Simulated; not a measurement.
## Glassy 47P2O5-53CaO (mol %) (83 atoms) in motion

How do the atoms of glassy 47P2O5-53CaO (mol %) (83 atoms) move, and what local order do they keep?

Main program and level: unnamed code; Kohn-Sham DFT, PBEsol, PAW (set soft_2), plane waves.

## (1) The structure

The cell holds 83 atoms: 18 P, 10 Ca and 55 O. Its edges and angles: a = 10.750 Å, b = 10.750 Å, c = 10.750 Å, α = 90.0°, β = 90.0°, γ = 90.0°. 83 atoms (18 P, 10 Ca, 55 O) placed at random at 2.65 g/cm³, melted at 4000 K for 10 ps at fixed volume with the Morse and Coulomb pair potential with partial charges (Pedone, Malavasi, Menziani, Cormack and Segre, J. Phys. Chem. B 110, 11780 (2006)). Quenched from 4000 K to 300 K at 500 K/ps and fixed volume, held 10 ps at zero pressure.

Limits known from the start: The quench rate of 500 K/ps is many orders above laboratory rates, so the cell is likely richer in defects and strain than a real sample. The network of bonds at the start is that of the classical potential that made the cell. The Brillouin zone is sampled at Γ only, in a cell whose shortest periodic width is 11 Å.

## (2) Single point at the start

The forces at the start show how far the geometry lies from a minimum of this functional.

input.yaml reads:

```yaml
crystal:
  lattice:
    - [10.74966, 0.0, 0.0]
    - [0.0, 10.74966, 0.0]
    - [0.0, 0.0, 10.74966]
  atoms:
    - { symbol: P, position: [0.93491, 0.56128, 0.40847] }
    - { symbol: P, position: [0.48537, 0.42684, 0.41994] }
    - { symbol: P, position: [0.5942, 0.22983, 0.81159] }
    - { symbol: P, position: [0.87103, 0.85774, 0.67844] }
    - { symbol: P, position: [0.17471, 0.27593, 0.2863] }
    - { symbol: P, position: [0.14664, 0.71802, 0.33686] }
    - { symbol: P, position: [0.58909, 0.07247, 0.28548] }
    - { symbol: P, position: [0.91443, 0.20203, 0.20347] }
    - { symbol: P, position: [0.05732, 0.5683, 0.94038] }
    - { symbol: P, position: [0.44323, 0.64733, 0.76797] }
    - { symbol: P, position: [0.12341, 0.144, 0.86247] }
    - { symbol: P, position: [0.7267, 0.62639, 0.76493] }
    - { symbol: P, position: [0.23689, 0.3664, 0.02097] }
    - { symbol: P, position: [0.30895, 0.02504, 0.32044] }
    - { symbol: P, position: [0.85068, 0.5851, 0.13318] }
    - { symbol: P, position: [0.42785, 0.70619, 0.37311] }
    - { symbol: P, position: [0.50973, 0.96084, 0.88997] }
    - { symbol: P, position: [0.38471, 0.37679, 0.68126] }
    - { symbol: Ca, position: [0.58214, 0.71254, 0.0667] }
    - { symbol: Ca, position: [0.85451, 0.87978, 0.34217] }
    - { symbol: Ca, position: [0.76424, 0.27847, 0.49991] }
    - { symbol: Ca, position: [0.57953, 0.36507, 0.10652] }
    - { symbol: Ca, position: [0.21957, 0.90243, 0.65755] }
    - { symbol: Ca, position: [0.85542, 0.33395, 0.87455] }
    - { symbol: Ca, position: [0.04591, 0.37987, 0.64454] }
    - { symbol: Ca, position: [0.56962, 0.95151, 0.56425] }
    - { symbol: Ca, position: [0.82575, 0.92903, 0.04161] }
    - { symbol: Ca, position: [0.20858, 0.85043, 0.03711] }
    - { symbol: O, position: [0.44652, 0.57006, 0.42332] }
    - { symbol: O, position: [0.79182, 0.91136, 0.57391] }
    - { symbol: O, position: [0.81907, 0.25328, 0.29197] }
    - { symbol: O, position: [0.25014, 0.35537, 0.69905] }
    - { symbol: O, position: [0.60473, 0.12625, 0.41816] }
    - { symbol: O, position: [0.66045, 0.9529, 0.26515] }
    - { symbol: O, position: [0.69069, 0.21323, 0.71064] }
    - { symbol: O, position: [0.6145, 0.16029, 0.17614] }
    - { symbol: O, position: [0.75498, 0.49503, 0.73205] }
    - { symbol: O, position: [0.61904, 0.42325, 0.43664] }
    - { symbol: O, position: [0.95274, 0.55703, 0.04098] }
    - { symbol: O, position: [0.29453, 0.98415, 0.45285] }
    - { symbol: O, position: [0.84667, 0.72331, 0.14873] }
    - { symbol: O, position: [0.92344, 0.44089, 0.47785] }
    - { symbol: O, position: [0.08798, 0.03911, 0.94917] }
    - { symbol: O, position: [0.39112, 0.95165, 0.95606] }
    - { symbol: O, position: [0.41602, 0.5049, 0.7371] }
    - { symbol: O, position: [0.0463, 0.23334, 0.26202] }
    - { symbol: O, position: [0.42483, 0.37671, 0.54401] }
    - { symbol: O, position: [0.84502, 0.65972, 0.44727] }
    - { symbol: O, position: [0.06432, 0.61519, 0.40818] }
    - { symbol: O, position: [0.43741, 0.36588, 0.30767] }
    - { symbol: O, position: [0.50657, 0.7987, 0.43928] }
    - { symbol: O, position: [0.43812, 0.66372, 0.9074] }
    - { symbol: O, position: [0.60971, 0.9105, 0.96771] }
    - { symbol: O, position: [0.01221, 0.85694, 0.65176] }
    - { symbol: O, position: [0.89928, 0.06137, 0.19537] }
    - { symbol: O, position: [0.54381, 0.10262, 0.86928] }
    - { symbol: O, position: [0.58698, 0.65017, 0.73005] }
    - { symbol: O, position: [0.8156, 0.72234, 0.7036] }
    - { symbol: O, position: [0.90977, 0.54008, 0.26099] }
    - { symbol: O, position: [0.64624, 0.30902, 0.91405] }
    - { symbol: O, position: [0.5155, 0.9131, 0.75912] }
    - { symbol: O, position: [0.25692, 0.9383, 0.22522] }
    - { symbol: O, position: [0.10398, 0.69446, 0.92528] }
    - { symbol: O, position: [0.1613, 0.47795, 0.97552] }
    - { symbol: O, position: [0.01572, 0.21564, 0.80874] }
    - { symbol: O, position: [0.44564, 0.04456, 0.289] }
    - { symbol: O, position: [0.14911, 0.67636, 0.20453] }
    - { symbol: O, position: [0.45919, 0.69768, 0.23861] }
    - { symbol: O, position: [0.00451, 0.51079, 0.82368] }
    - { symbol: O, position: [0.73418, 0.65146, 0.90075] }
    - { symbol: O, position: [0.17766, 0.36328, 0.39036] }
    - { symbol: O, position: [0.18743, 0.25286, 0.94429] }
    - { symbol: O, position: [0.72631, 0.52057, 0.12165] }
    - { symbol: O, position: [0.06862, 0.83439, 0.35484] }
    - { symbol: O, position: [0.28307, 0.72424, 0.38958] }
    - { symbol: O, position: [0.37387, 0.37845, 0.00531] }
    - { symbol: O, position: [0.20884, 0.32986, 0.15874] }
    - { symbol: O, position: [0.47642, 0.28521, 0.74698] }
    - { symbol: O, position: [0.35552, 0.72076, 0.69252] }
    - { symbol: O, position: [0.25343, 0.15794, 0.30657] }
    - { symbol: O, position: [0.84225, 0.92142, 0.79978] }
    - { symbol: O, position: [0.91993, 0.27005, 0.08128] }
    - { symbol: O, position: [0.21139, 0.08904, 0.76964] }
kpoints:
  mp_grid: { grid: [1, 1, 1] }
hamiltonian:
  xc: pbesol
scf:
  occupations: { method: fixed }
output:
  forces: true
```

Command:

```bash
dft run input.yaml --threads 4 --pin off --max-ram 8192MiB --backend cpu --events-out ev --progress --plain --runs-dir out
```

Numbers of over 12 decimals in the logs are rounded to 6 here.

The program printed:

```text
Engine: dft, aarch64-unknown-linux-gnu
Pseudopotentials: kind: paw
Pseudopotential: P, paw, valence charge 5, recommended cutoff 420 eV (normal), P.paw
Pseudopotential: Ca, paw, valence charge 10, recommended cutoff 420 eV (normal), Ca.paw
Pseudopotential: O, paw, valence charge 6, recommended cutoff 420 eV (normal), O.paw
[... 3 lines on functional and potentials left out ...]
Crystal: 83 atoms, lattice volume = 1242.179 Å³
Basis set: ecut = 420 eV, 24207 PW (Γ), exchange–correlation on 144×144×144 points (8 copies of the dense FFT grid, shifted against one another)
Bands: 343, of which v1, the nominal top of the filled ones, is band 260 counted from 1 (259 counted from 0)
Symmetry: 1 space group operations
Space group: P1 (ITA 1), of the structure as read, at distance tolerance 1.1e-4 Å
k-points: 1
[... 10 lines on functional and potentials left out ...]
Initial density: superposition of atomic densities (neutral atoms: chi_scale 0, normalization atom), corrected by the library's trained network
Initial wavefunctions: pseudopotential atomic-orbital guess
Functional: x = pbesol(κ = 0.804, μ = 0.123457), c = pbesol(β = 0.046)
SCF iter   1: F=—  HF=-62162.856772 eV  |F-HF|=—  |Δ(HF+E_count)|=         —  Δρ=1.02e-2  dr2=1.03e0  ethr=1.77e-3  ⟨swp⟩=12.0  Hψ=1265  notcnv=0  defer=81
preconditioner: auto → Resta (q_TF=auto, 2.360 Å⁻¹)  ε∞=3.0  [insulator: Δε(μ)=2.603 eV  Ē_g=16.780 eV  n_scr=256 (ndim 8)  ℏωp=23.6 eV  f_vac=0.186  ε∞_Penn≈3.0]
SCF iter   2: F=—  HF=-62162.579807 eV  |F-HF|=—  |Δ(HF+E_count)|=   2.77e-1  Δρ=2.10e-3  dr2=5.80e-2  ethr=1.97e-4  ⟨swp⟩=3.0  Hψ=562  notcnv=0  defer=81
SCF iter   3: F=—  HF=-62162.575440 eV  |F-HF|=—  |Δ(HF+E_count)|=   4.37e-3  Δρ=1.00e-3  dr2=1.86e-2  ethr=1.11e-5  ⟨swp⟩=7.0  Hψ=677  notcnv=0  defer=77
automatic band count: iteration 3 solves 339 bands in place of 343: the levels show a gap, and the empty bands left out lie too high to hold charge; the band table lists the bands solved (type scf.n_extra_bands for more)
SCF iter   4: F=—  HF=-62162.576122 eV  |F-HF|=—  |Δ(HF+E_count)|=   6.82e-4  Δρ=7.69e-4  dr2=8.72e-3  ethr=3.58e-6  ⟨swp⟩=6.0  Hψ=438  notcnv=0  defer=77
SCF iter   5: F=—  HF=-62162.574845 eV  |F-HF|=—  |Δ(HF+E_count)|=   1.28e-3  Δρ=1.64e-4  dr2=6.74e-4  ethr=1.68e-6  ⟨swp⟩=5.0  Hψ=458  notcnv=0  defer=77
SCF iter   6: F=—  HF=-62162.574962 eV  |F-HF|=—  |Δ(HF+E_count)|=   1.17e-4  Δρ=8.28e-5  dr2=8.54e-5  ethr=1.30e-7  ⟨swp⟩=3.0  Hψ=591  notcnv=0  defer=77
SCF iter   7: F=—  HF=-62162.577196 eV  |F-HF|=—  |Δ(HF+E_count)|=   2.23e-3  Δρ=3.62e-5  dr2=1.48e-5  ethr=1.64e-8  ⟨swp⟩=3.0  Hψ=537  notcnv=0  defer=77
SCF iter   8: F=—  HF=-62162.577203 eV  |F-HF|=—  |Δ(HF+E_count)|=   7.84e-6  Δρ=1.04e-5  dr2=1.47e-6  ethr=2.85e-9  ⟨swp⟩=3.0  Hψ=461  notcnv=0  defer=77
SCF iter   9: F=—  HF=-62162.577206 eV  |F-HF|=—  |Δ(HF+E_count)|=   2.14e-6  Δρ=6.19e-6  dr2=4.37e-7  ethr=2.82e-10  ⟨swp⟩=3.0  Hψ=536  notcnv=0  defer=77
SCF iter  10: F=-62162.577206 eV  HF=-62162.577206 eV  |F-HF|=5.85e-8  |Δ(HF+E_count)|=   2.94e-7  Δρ=1.55e-6  dr2=3.67e-8  ethr=1.92e-11  ⟨swp⟩=4.0  Hψ=1254  notcnv=0
SCF 1 converged in 10 iterations: F = -62162.577206 eV  dr2 = 3.67e-8
  greatest PAW one-centre occupation: 0.996 electrons in one spin orbital (limit 2), on the Ca atom at site 25 (counted from 0), in its partial waves of l = 0
SCF converged after 10 iterations
Free energy (F): -62162.577206 eV
Harris-Foulkes:  -62162.577206 eV  (|F-HF|=5.85e-8)
Internal energy: -62162.577206 eV  (E = F + TS)
E sigma→0 (E₀):  -62162.577206 eV
Fermi energy:    4.030149 eV
--- Per-component energies (eV) ---
  E_band       = -3723.328299
  E_kinetic    = 13947.459149
  E_local      = -38893.398891  (includes V_loc(G=0)·N_el)
  E_nonlocal   = 3863.863297
  E_hartree    = 14070.212431
  E_xc         = -6502.216279
  E_vxc        = -7985.392346  (∫ρ·V_xc dr)
  E_paw        = -26759.287686  (= ΣΔE_a)
  E_vpaw       = -2796.421069  (= ΣTr[D̂ρ^β])
  E_aug_tail   = 0.138498  (compensation charges beyond the density's cutoff)
  E_ewald      = -21893.306233
  E_core_change = 3.958507  (= ΣΔE_core)
  E_smearing   = -0.000000  (= −TS)
  E_closure    = -0.000000  (closes the sum)
  Σ components = -62162.577206   (vs F -62162.577206, Δ=0.00e0)
--- Forces (eV/Å), atoms counted from 1 ---
  atom   1  P     -4.33011417     1.94864027    -1.58451663
  atom   2  P     -0.41494476     1.55007625    -1.52739449
  atom   3  P      0.80513787    -2.67364029     0.00097973
  atom   4  P      1.08483692     1.67518660     1.87766539
  atom   5  P      1.20552854     0.71448282     2.09213066
  atom   6  P     -2.36704879     1.77432364    -2.82237996
  atom   7  P      1.37665033     2.27445392    -0.96376609
  atom   8  P     -2.06375161     0.52318760    -0.51006449
  atom   9  P     -1.91212316     0.76928520    -2.72050316
  atom  10  P      1.20372579     0.63616901     1.80033162
  atom  11  P      0.38802501    -2.87728722     1.00395651
  atom  12  P      0.92163837     0.09486948     1.59251951
  atom  13  P      2.05159519    -3.45746085    -0.56769460
  atom  14  P     -0.76335061    -2.75481350     0.28642939
[...]
atom  82  O     -0.46820790     0.34624029    -1.71141966
  atom  83  O      0.89399854     0.18089952    -1.58055304
  max |Σ_I F_I| component: 1.77e-4 eV/Å
```

The job ended after 11 s (4 threads of Arm Neoverse V2, shared host; peak memory 1.3 GiB).

Reading the cycles: dr2 is the Hartree energy of the density residual (eV), the measure of convergence; HF is the Harris–Foulkes estimate of the energy, which meets the free energy F at convergence.

The run gave:

```yaml
free_energy: -62162.5772 eV
free_energy_per_atom: -748.9467 eV/atom
scf_cycles: 10
r_m_s_force_component: 1.313 eV/Å
longest_force: 5.098 eV/Å
fermi_energy: 4.03 eV
```

The r.m.s. force component of 1.3 eV/Å sets the starting point.

Neighbours are counted within 1.98 Å (O-P), 2.88 Å (O-Ca).

Length of the force by element and coordination:

| element | coordination | atoms | mean length of the force (eV/Å) | spread | least | most |
| --- | --- | --- | --- | --- | --- | --- |
| Ca | all | 10 | 1.35 | 0.542 | 0.591 | 2.34 |
| Ca | 4 | 4 | 1.21 | 0.536 | 0.591 | 1.93 |
| Ca | 5 | 4 | 1.55 | 0.594 | 0.883 | 2.34 |
| Ca | 6 | 2 | 1.22 | 0.218 | 1.00 | 1.44 |
| O | all | 55 | 1.84 | 1.02 | 0.311 | 5.10 |
| O | 1 | 1 | 0.953 | 0 | 0.953 | 0.953 |
| O | 2 | 43 | 1.81 | 0.924 | 0.311 | 4.48 |
| O | 3 | 11 | 2.07 | 1.30 | 0.482 | 5.10 |
| P | all | 18 | 2.86 | 0.979 | 1.40 | 5.01 |

(Part 1 of 3 ends here.)

[Logs are printed without paths, hosts, clocks, repeated set-up lines and the standing remarks that a program may print on its own settings, such as how far it seeks lower states.]

[Hosts, paths, dates, database ids (printed as entryN), source tags and the programs' standing remarks are cut or masked in the printed files.]
